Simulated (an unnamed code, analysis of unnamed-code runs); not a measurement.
Entries from a set of simulations; values are calculated unless marked as measured.

### LaOF (R-3m), nudged elastic band: H_i hop between interstitial places (q = +1)

The cell holds 37 atoms: 12 La, 12 O, 12 F and 1 H. Cell: a = 8.026 Å, b = 12.040 Å, c = 7.079 Å, α = 73.5°, β = 73.5°, γ = 60.0°. It derives from LaOF (space group R-3m). Nearest the centre at fractional (0.125, 0.750, 0.750): H37 at 1.21 Å, O15 at 1.27 Å, F17 at 1.49 Å, La32 at 2.16 Å, La8 at 2.16 Å, O10 at 3.15 Å, O33 at 3.15 Å, F36 at 3.16 Å. The cell carries charge +1.

```
method                                            : plane-wave PAW DFT, PBEsol; relaxation of all atoms of a defect supercell at fixed charge in a uniform background (and 3 further levels or steps)
program                                           : the unnamed code and analysis of the unnamed code runs 0.2.0
settings of one run                               : cutoff 420 eV, 1×1×1 k-mesh, smearing width 0.01 eV, hop length ideal 4.06866 Å
cost                                              : 8 runs, 3.8 min in all on 4 threads of Intel Xeon 6975P-C (Granite Rapids), shared host (the runs of this entry)
notes                                             : The cell carries charge +1 in a uniform background. One k-point samples the zone, so gaps and level spacings can miss the band edges. In at least one step between neighbouring images a covalent bond changes partner or an atom goes far. The images sample such a step coarsely, so the top may lie higher. On the mesh of more k-points the top lies 0.18 eV above the start and 0.28 eV above the end, so the band’s own sampling is not converged. Limits: sampling at the zone centre alone can move energies of charged and open-shell states by tenths of an eV or more in cells of this size; [rest of the remark cut]
barrier forward                                   : 0.20 eV (in doubt, see below)
barrier backward                                  : 0.29 eV
end less start                                    : -0.08 eV
hop length                                        : 3.58 Å
band iterations, as the log counts them           : 13
barrier from single points, PBEsol, denser k-mesh : 0.18 eV (in doubt, see below)
```

The top of the band lies 0.20 eV above the start and 0.29 eV above the end. The path has 2 maxima, and only the highest was climbed; it lies 0.16 eV above the dip at image 2.

**A hop of H in LaOF (R-3m), charge 0**

The cell holds 37 atoms: 12 La, 12 O, 12 F and 1 H. Its edges and angles: a = 8.026 Å, b = 12.040 Å, c = 7.079 Å, α = 73.5°, β = 73.5°, γ = 60.0°. It derives from LaOF (space group R-3m). Nearest the centre at fractional (0.125, 0.750, 0.750): O15 at 1.41 Å, F17 at 1.50 Å, La8 at 2.00 Å, La32 at 2.03 Å, H37 at 2.04 Å, O33 at 3.17 Å, F36 at 3.17 Å, F12 at 3.17 Å.

```
method                                            : plane-wave PAW DFT, PBEsol; relaxation of all atoms of a defect supercell (and 3 further levels or steps)
program                                           : the unnamed code and analysis of the unnamed code runs 0.2.0
settings of one run                               : cutoff 420 eV, 1×1×1 k-mesh, hop length ideal 4.06866 Å
cost                                              : 7 runs, 9.3 min in all on 4 threads of Intel Xeon 6975P-C (Granite Rapids), shared host (the runs of this entry)
notes                                             : The run is spin-polarised, with a total moment of 1.00 μB a cell (absolute 1.05). One k-point samples the zone, so gaps and level spacings can miss the band edges. Limits: periodic copies of the defect are only 7.1 Å apart; PBEsol makes the gap too small and tends to spread out bound carriers; spin–orbit coupling, which can matter with heavy atoms, is left out.
barrier forward                                   : 0.63 eV (in doubt, see below)
barrier backward                                  : 0.35 eV
end less start                                    : 0.28 eV
hop length                                        : 4.07 Å
band iterations, as the log counts them           : 21
barrier from single points, PBEsol, denser k-mesh : 0.64 eV (in doubt, see below)
```

The top of the band lies 0.63 eV above the start and 0.35 eV above the end. In at least one step between neighbouring images a covalent bond changes partner or an atom goes far. The images sample such a step coarsely, so the top may lie higher.

[Logs are printed without paths, hosts, clocks, repeated set-up lines and the standing remarks that a program may print on its own settings, such as how far it seeks lower states.]

[Hosts, paths, dates, database ids (printed as entryN), source tags and the programs' standing remarks are cut or masked in the printed files.]
